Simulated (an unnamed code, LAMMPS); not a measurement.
# Na+ FSI- in 1,3-dioxolane and sulfolane at 300 K (184 atoms): a short ab initio trajectory

Wanted: a short trajectory of Na+ FSI- in 1,3-dioxolane and sulfolane at 300 K (184 atoms) with its pair distributions.

Program: the unnamed code. Level of theory: Kohn-Sham DFT, PBE+D3(BJ), PAW (set soft_2), plane waves. Results are calculated unless marked as measured.

### 1. The structure

The cell holds 184 atoms: 32 O, 12 S, 44 C, 88 H, 2 N, 4 F and 2 Na. Cell: a = 12.737 Å, b = 12.737 Å, c = 12.737 Å, α = 90.0°, β = 90.0°, γ = 90.0°. 4 1,3-dioxolane, 8 sulfolane, 2 Na+, 2 FSI- placed at random, at 1.34 g/cm³; overlaps pushed apart, then 10 ps at 550 K with Joung-Cheatham ions (J. Phys. Chem. B 112, 9020 (2008)); MMFF94 bonds, angles, torsions, charges and radii (Halgren, J. Comput. Chem. 17, 490 (1996)) in harmonic and 12-6 forms; charges of ions scaled by 0.8. Snapshot after 30 ps at 300 K and fixed volume.

What the set-up can't give: The network of contacts between molecules at the start is that of the classical potential that made the cell. The density was typed from a rule of thumb and may lie off the real one at this temperature. Sampling is at Γ alone, for a cell whose shortest periodic width is 13 Å.

### 2. How the cell was made

A classical potential makes the cell.

This step: classical MD, Joung-Cheatham ions (J. Phys. Chem. B 112, 9020 (2008)); MMFF94 bonds, angles, torsions, charges and radii (Halgren, J. Comput. Chem. 17, 490 (1996)) in harmonic and 12-6 forms; charges of ions scaled by 0.8 (LAMMPS 22 Jul 2025 - Update 4).

in.lmp

```
# Na+ FSI- in 1,3-dioxolane and sulfolane
units real
atom_style full
boundary p p p
bond_style harmonic
angle_style harmonic
dihedral_style opls
improper_style harmonic
special_bonds lj 0 0 0.5 coul 0 0 0.75
read_data data.lmp
neigh_modify delay 0 every 1 check yes one 4000
comm_modify cutoff 12.0
timestep 0.5
thermo_style custom step time temp pe press density
thermo_modify norm yes
# push overlapping molecules apart
pair_style soft 2.6
pair_coeff * * 0.0
variable a equal ramp(1,60)
fix ad all adapt 1 pair soft a * * v_a
velocity all create 550 641247 mom yes dist gaussian
fix lim all nve/limit 0.03
fix lan all langevin 550 550 50 641248 zero yes
thermo 1000
run 3000 post no
unfix ad
pair_style lj/cut/coul/long 9.0
pair_modify mix arithmetic tail yes
pair_coeff 1 1 0.0763 3.0960   # O
pair_coeff 2 2 0.2681 3.4180   # S
pair_coeff 3 3 0.0678 3.3680   # C
pair_coeff 4 4 0.0216 2.5400   # H
pair_coeff 5 5 0.0763 3.0430   # O
pair_coeff 6 6 0.0721 3.5530   # N
# [... 20 lines left out ...]
compute msd all msd com yes
thermo 7500
fix md all nvt temp 300 300 100
run 30000 post no
print "== T300: mean square displacement over the hold $(c_msd[4]:%.2f) A^2"
unfix md
uncompute msd
write_dump all custom T300.dump id type xs ys zs modify sort id
```

Command:

```bash
lmp -in in.lmp -log none -nocite
```

Numbers of over 12 decimals in the logs are rounded to 6 here.

Log:

```text
LAMMPS (22 Jul 2025 - Update 4)
Reading data file ...
  orthogonal box = (0 0 0) to (12.73733 12.73733 12.73733)
  184 atoms
  orthogonal box = (0 0 0) to (12.73733 12.73733 12.73733)
  180 bonds
  346 angles
  424 dihedrals
   Step          Time           Temp          PotEng         Press         Density
         0   0              550            0.57269808    -2188.8883      1.3370002
      1000   500            532.79654      1.9472819      28676.199      1.3370002
      2000   1000           520.61343      2.0323143      36946.187      1.3370002
      3000   1500           593.76117      1.8735972      25589.683      1.3370002
PPPM initialization ...
  G vector (1/distance) = 0.30145506
  grid = 8 8 8
  estimated relative force accuracy = 2.6378282e-05
   Step          Time           Temp          PotEng         Press         Density
      3000   1500           593.76117      0.46831359     8731.8384      1.3370002
      3100   1550           593.76117     -1.7684623      8554.6754      1.3370002
      3200   1600           593.76117     -1.8649127      7987.9183      1.3370002
      3300   1650           593.76117     -1.9059003      7492.2435      1.3370002
Minimization stats:
  Stopping criterion = max iterations
  Energy initial, next-to-last, final =
     0.468313593734509  -1.90556231658126  -1.90590027125764
  Force two-norm initial, final = 636.59098 11.272511
  Iterations, force evaluations = 300 592
   Step          Time           Temp          PotEng         Press         Density
         0   0              550           -1.9059003      6964.1973      1.3370002
      1000   500            496.17336     -0.56917442    -766.91249      1.3370002
      2000   1000           460.05472     -0.5346562      9207.3513      1.3370002
   Step          Time           Temp          PotEng         Press         Density
      2000   1000           460.05472     -0.5346562      9207.3513      1.3370002
[... 5 lines left out ...]
   Step          Time           Temp          PotEng         Press         Density
[... 4 lines left out ...]
   Step          Time           Temp          PotEng         Press         Density
[... 2 lines left out ...]
     30000   29000          266.77207     -1.2264561      1135.6796      1.3370002
     37500   36500          268.53819     -1.2354116     -1376.5582      1.3370002
     45000   44000          295.3112      -1.1781681      4459.5514      1.3370002
     47000   46000          286.01073     -1.2057148      5586.6348      1.3370002
== T300: mean square displacement over the hold 5.77 A^2
```

The input also reads data.lmp (atoms, bonds and types; not printed here).

### 3. Single point at the start

The forces at the start show how far the geometry lies from a minimum of this functional.

input.yaml

```yaml
crystal:
  lattice:
    - [12.73733, 0.0, 0.0]
    - [0.0, 12.73733, 0.0]
    - [0.0, 0.0, 12.73733]
  atoms:
    - { symbol: O, position: [0.65348, 0.0124, 0.10336] }
    - { symbol: S, position: [0.56209, 0.97577, 0.04489] }
    - { symbol: O, position: [0.48613, 0.90415, 0.08899] }
    - { symbol: C, position: [0.5021, 0.08693, 0.98691] }
    - { symbol: C, position: [0.5431, 0.09837, 0.87476] }
    - { symbol: C, position: [0.55514, 0.98771, 0.83029] }
    - { symbol: C, position: [0.60684, 0.92356, 0.92164] }
    - { symbol: H, position: [0.41845, 0.0653, 0.98562] }
    - { symbol: H, position: [0.51503, 0.15325, 0.03118] }
    - { symbol: H, position: [0.491, 0.14616, 0.82666] }
    - { symbol: H, position: [0.61644, 0.14354, 0.87493] }
    - { symbol: H, position: [0.59856, 0.98682, 0.75582] }
    - { symbol: H, position: [0.47947, 0.95758, 0.80781] }
    - { symbol: H, position: [0.57706, 0.84537, 0.91594] }
    - { symbol: H, position: [0.69458, 0.92019, 0.92284] }
    - { symbol: O, position: [0.43695, 0.18005, 0.20447] }
    - { symbol: S, position: [0.43091, 0.12064, 0.30138] }
    - { symbol: O, position: [0.35831, 0.02863, 0.3098] }
    - { symbol: C, position: [0.55401, 0.07678, 0.34811] }
    - { symbol: C, position: [0.58197, 0.15861, 0.43469] }
    - { symbol: C, position: [0.48704, 0.19794, 0.49015] }
    - { symbol: C, position: [0.40483, 0.21769, 0.39932] }
    - { symbol: H, position: [0.53827, 0.99893, 0.37461] }
    - { symbol: H, position: [0.62105, 0.06928, 0.2943] }
    - { symbol: H, position: [0.63971, 0.11959, 0.48604] }
    - { symbol: H, position: [0.61501, 0.22045, 0.39432] }
    - { symbol: H, position: [0.50562, 0.27194, 0.53248] }
    - { symbol: H, position: [0.45077, 0.14395, 0.54333] }
    - { symbol: H, position: [0.3292, 0.2023, 0.4329] }
    - { symbol: H, position: [0.42566, 0.29905, 0.36845] }
    - { symbol: O, position: [0.7163, 0.27579, 0.00959] }
    - { symbol: S, position: [0.82716, 0.2804, 0.0355] }
    [... 146 atom lines left out ...]
    - { symbol: S, position: [0.19776, 0.28144, 0.69524] }
    - { symbol: O, position: [0.29697, 0.24868, 0.745] }
    - { symbol: O, position: [0.1023, 0.26312, 0.75329] }
    - { symbol: F, position: [0.1896, 0.20136, 0.60308] }
    - { symbol: Na, position: [0.34905, 0.8532, 0.23827] }
    - { symbol: Na, position: [0.9329, 0.37966, 0.77992] }
kpoints:
  mp_grid: { grid: [1, 1, 1] }
hamiltonian:
  xc: pbe
  dispersion: d3bj
scf:
  occupations: { method: gaussian, width: 0.025 }
output:
  forces: true
  stress: true
```

Command:

```bash
dft run input.yaml --threads 4 --pin off --max-ram 8192MiB --backend cpu --events-out ev --progress --plain --runs-dir out
```

Log:

```text
Engine: dft, aarch64-unknown-linux-gnu
Pseudopotentials: kind: paw
Pseudopotential: O, paw, valence charge 6, recommended cutoff 420 eV (normal), O.paw
Pseudopotential: S, paw, valence charge 6, recommended cutoff 420 eV (normal), S.paw
Pseudopotential: C, paw, valence charge 4, recommended cutoff 420 eV (normal), C.paw
Pseudopotential: H, paw, valence charge 1, recommended cutoff 420 eV (normal), H.paw
Pseudopotential: N, paw, valence charge 5, recommended cutoff 420 eV (normal), N.paw
Pseudopotential: F, paw, valence charge 7, recommended cutoff 420 eV (normal), F.paw
Pseudopotential: Na, paw, valence charge 9, recommended cutoff 420 eV (normal), Na.paw
[... 5 lines on functional and potentials left out ...]
Crystal: 184 atoms, lattice volume = 2066.499 Å³
Basis set: ecut = 420 eV, 40483 PW (Γ), exchange–correlation on 180×180×180 points (8 copies of the dense FFT grid, shifted against one another)
Bands: 476, of which v1, the nominal top of the filled ones, is band 292 counted from 1 (291 counted from 0)
Symmetry: 1 space group operations
Space group: P1 (ITA 1), of the structure as read, at distance tolerance 1.3e-4 Å
k-points: 1
[... 15 lines on functional and potentials left out ...]
Initial density: superposition of atomic densities (neutral atoms: chi_scale 0, normalization atom), corrected by the library's trained network
Initial wavefunctions: pseudopotential atomic-orbital guess
Functional: x = pbe(κ = 0.804, μ = 0.219515), c = pbe(β = 0.066725)
SCF iter   1: F=—  HF=-48389.318437 eV  |F-HF|=—  |Δ(HF+E_count)|=         —  Δρ=7.10e-3  dr2=1.65e0  ethr=1.77e-3  ⟨swp⟩=6.0  Hψ=2308  notcnv=0  defer=58
preconditioner: auto → Resta (q_TF=auto, 2.210 Å⁻¹)  ε∞=2.5  [insulator: Δε(μ)=4.520 eV  Ē_g=15.953 eV  σ=0.025 eV  W_gap=1.00  n_scr=388 (ndim 8)  ℏωp=19.3 eV  f_vac=0.261  D(μ)=0.00/eV (n_scr^D=0)  ε∞_Penn≈2.5]
SCF iter   2: F=—  HF=-48388.823854 eV  |F-HF|=—  |Δ(HF+E_count)|=   4.95e-1  Δρ=3.82e-3  dr2=3.46e-1  ethr=2.82e-4  ⟨swp⟩=3.0  Hψ=840  notcnv=0  defer=178
SCF iter   3: F=—  HF=-48388.764572 eV  |F-HF|=—  |Δ(HF+E_count)|=   5.93e-2  Δρ=1.64e-3  dr2=1.07e-1  ethr=5.93e-5  ⟨swp⟩=3.0  Hψ=593  notcnv=0  defer=41
automatic band count: iteration 3 solves 339 bands in place of 476: the levels show a gap, and the empty bands left out lie too high to hold charge; the band table lists the bands solved (type scf.n_extra_bands for more)
SCF iter   4: F=—  HF=-48388.734624 eV  |F-HF|=—  |Δ(HF+E_count)|=   2.99e-2  Δρ=6.96e-4  dr2=1.32e-2  ethr=1.83e-5  ⟨swp⟩=2.0  Hψ=561  notcnv=0  defer=42
SCF iter   5: F=—  HF=-48388.731710 eV  |F-HF|=—  |Δ(HF+E_count)|=   2.91e-3  Δρ=3.85e-4  dr2=3.05e-3  ethr=2.26e-6  ⟨swp⟩=2.0  Hψ=588  notcnv=0  defer=42
SCF iter   6: F=—  HF=-48388.731260 eV  |F-HF|=—  |Δ(HF+E_count)|=   4.50e-4  Δρ=1.87e-4  dr2=6.58e-4  ethr=5.22e-7  ⟨swp⟩=2.0  Hψ=583  notcnv=0  defer=42
SCF iter   7: F=—  HF=-48388.731167 eV  |F-HF|=—  |Δ(HF+E_count)|=   9.29e-5  Δρ=5.08e-5  dr2=5.05e-5  ethr=1.13e-7  ⟨swp⟩=2.0  Hψ=581  notcnv=0  defer=42
SCF iter   8: F=—  HF=-48388.731374 eV  |F-HF|=—  |Δ(HF+E_count)|=   2.07e-4  Δρ=2.33e-5  dr2=1.04e-5  ethr=8.64e-9  ⟨swp⟩=2.0  Hψ=623  notcnv=0  defer=42
SCF iter   9: F=—  HF=-48388.731374 eV  |F-HF|=—  |Δ(HF+E_count)|=   4.87e-7  Δρ=6.57e-6  dr2=9.00e-7  ethr=1.78e-9  ⟨swp⟩=2.0  Hψ=579  notcnv=0  defer=42
SCF iter  10: F=—  HF=-48388.731375 eV  |F-HF|=—  |Δ(HF+E_count)|=   4.18e-7  Δρ=3.58e-6  dr2=2.56e-7  ethr=1.54e-10  ⟨swp⟩=2.0  Hψ=575  notcnv=0  defer=42
SCF iter  11: F=-48388.731375 eV  HF=-48388.731375 eV  |F-HF|=1.24e-8  |Δ(HF+E_count)|=   3.59e-9  Δρ=1.39e-6  dr2=3.79e-8  ethr=1.71e-11  ⟨swp⟩=4.0  Hψ=1151  notcnv=0
SCF 1 converged in 11 iterations: F = -48388.731375 eV  dr2 = 3.79e-8
  greatest PAW one-centre occupation: 0.999 electrons in one spin orbital (limit 2), on the Na atom at site 183 (counted from 0), in its partial waves of l = 0
SCF converged after 11 iterations
Free energy (F): -48388.731375 eV
Harris-Foulkes:  -48388.731375 eV  (|F-HF|=1.24e-8)
Internal energy: -48388.731375 eV  (E = F + TS)
E sigma→0 (E₀):  -48388.731375 eV
Fermi energy:    2.523862 eV
--- Per-component energies (eV) ---
  E_band       = -4860.953097
  E_kinetic    = 13672.108451
  E_local      = -50718.203247  (includes V_loc(G=0)·N_el)
  E_nonlocal   = 3821.595552
  E_hartree    = 19373.029905
  E_xc         = -6985.167089
  E_vxc        = -8410.454580  (∫ρ·V_xc dr)
  E_paw        = -18285.243861  (= ΣΔE_a)
  E_vpaw       = -1972.024635  (= ΣTr[D̂ρ^β])
  E_aug_tail   = -0.034472  (compensation charges beyond the density's cutoff)
  E_ewald      = -9255.672662
  E_disp       = -11.143952  (pairwise vdW)
  E_smearing   = -0.000000  (= −TS)
  E_closure    = 0.000000  (closes the sum)
  Σ components = -48388.731375   (vs F -48388.731375, Δ=0.00e0)
--- Forces (eV/Å), atoms counted from 1 ---
  atom   1  O      0.10805137    -0.35242643     0.67422177
  atom   2  S      1.29823948     0.83795942    -1.69648600
  atom   3  O     -0.66191241    -0.42037240     1.02952966
  atom   4  C     -1.50921204    -1.17887072    -1.70528673
  atom   5  C      0.20900245     0.23370646    -0.05738076
  atom   6  C      1.13705930     0.46190880     0.58694662
  atom   7  C      0.36479731    -0.26021040    -1.30535909
  atom   8  H      0.05354638     0.28761389     0.02120329
  atom   9  H      0.33346564     1.88863813     1.62321989
  atom  10  H     -0.51634725     0.05703323    -0.01220081
  atom  11  H      0.25961828    -0.36427393     0.13727265
  atom  12  H      0.44800907    -0.03209911     0.32239190
  atom  13  H     -0.75283395    -0.46088704     0.33061950
  atom  14  H     -0.04509859    -1.08267863     0.26359087
[...]
atom 183  Na     0.16002364     0.03819644     0.05363972
  atom 184  Na    -0.08260235    -0.48707263     0.13968056
  max |Σ_I F_I| component: 1.05e-4 eV/Å
--- Stress (GPa, compression-positive) ---
        4.190342      -0.343519      -0.560125
       -0.343518       3.114749       0.350563
       -0.560125       0.350563       3.499563
  P = ⅓ Tr σ = 3.6016 GPa (36.016 kbar)
```

Run time: 26 s. Hardware: 4 threads of Arm Neoverse V2, shared host; peak memory 2.9 GiB; 1.7 min of CPU time.

The run gave:

```
free energy            : -48388.7314 eV
free energy per atom   : -262.9822 eV/atom
SCF cycles             : 11
pressure               : 3.602 GPa
r.m.s. force component : 1.01 eV/Å
longest force          : 6.913 eV/Å
Fermi energy           : 2.524 eV
```

The r.m.s. force component of 1.0 eV/Å and the pressure of 3.6 GPa set the starting point.

Neighbours are counted within 1.34 Å (H-C), 1.85 Å (C-C), 1.73 Å (C-O), 2.21 Å (C-S), 1.93 Å (O-S), 3.08 Å (O-Na), 1.98 Å (S-F), 1.98 Å (S-N).

Length of the force by element and coordination:

```csv
element,coordination,atoms,mean length of the force (eV/Å),spread,least,most
C,all,44,1.96,0.841,0.109,3.51
F,all,4,1.18,0.614,0.226,1.92
H,all,88,0.957,0.521,0.158,2.68
N,all,2,2.05,0.908,1.15,2.96
Na,all,2,0.343,0.170,0.173,0.513
Na,5,1,0.513,0,0.513,0.513
Na,6,1,0.173,0,0.173,0.173
O,all,32,1.40,0.604,0.607,3.23
O,1,15,1.42,0.672,0.607,3.23
O,2,15,1.46,0.518,0.759,2.54
O,3,2,0.767,0.0519,0.715,0.819
S,all,12,3.04,2.18,0.412,6.91
```

(Part 1 of 3 ends here.)

[Logs are printed without paths, hosts, clocks, repeated set-up lines and the standing remarks that a program may print on its own settings, such as how far it seeks lower states.]

[Hosts, paths, dates, database ids (printed as entryN), source tags and the programs' standing remarks are cut or masked in the printed files.]

[The MMFF94 radii named for the starting cell were scaled by 0.96; in molecules described by MMFF94, hydrogen bound to N, O or S took a small fixed 12-6 site in their place.]
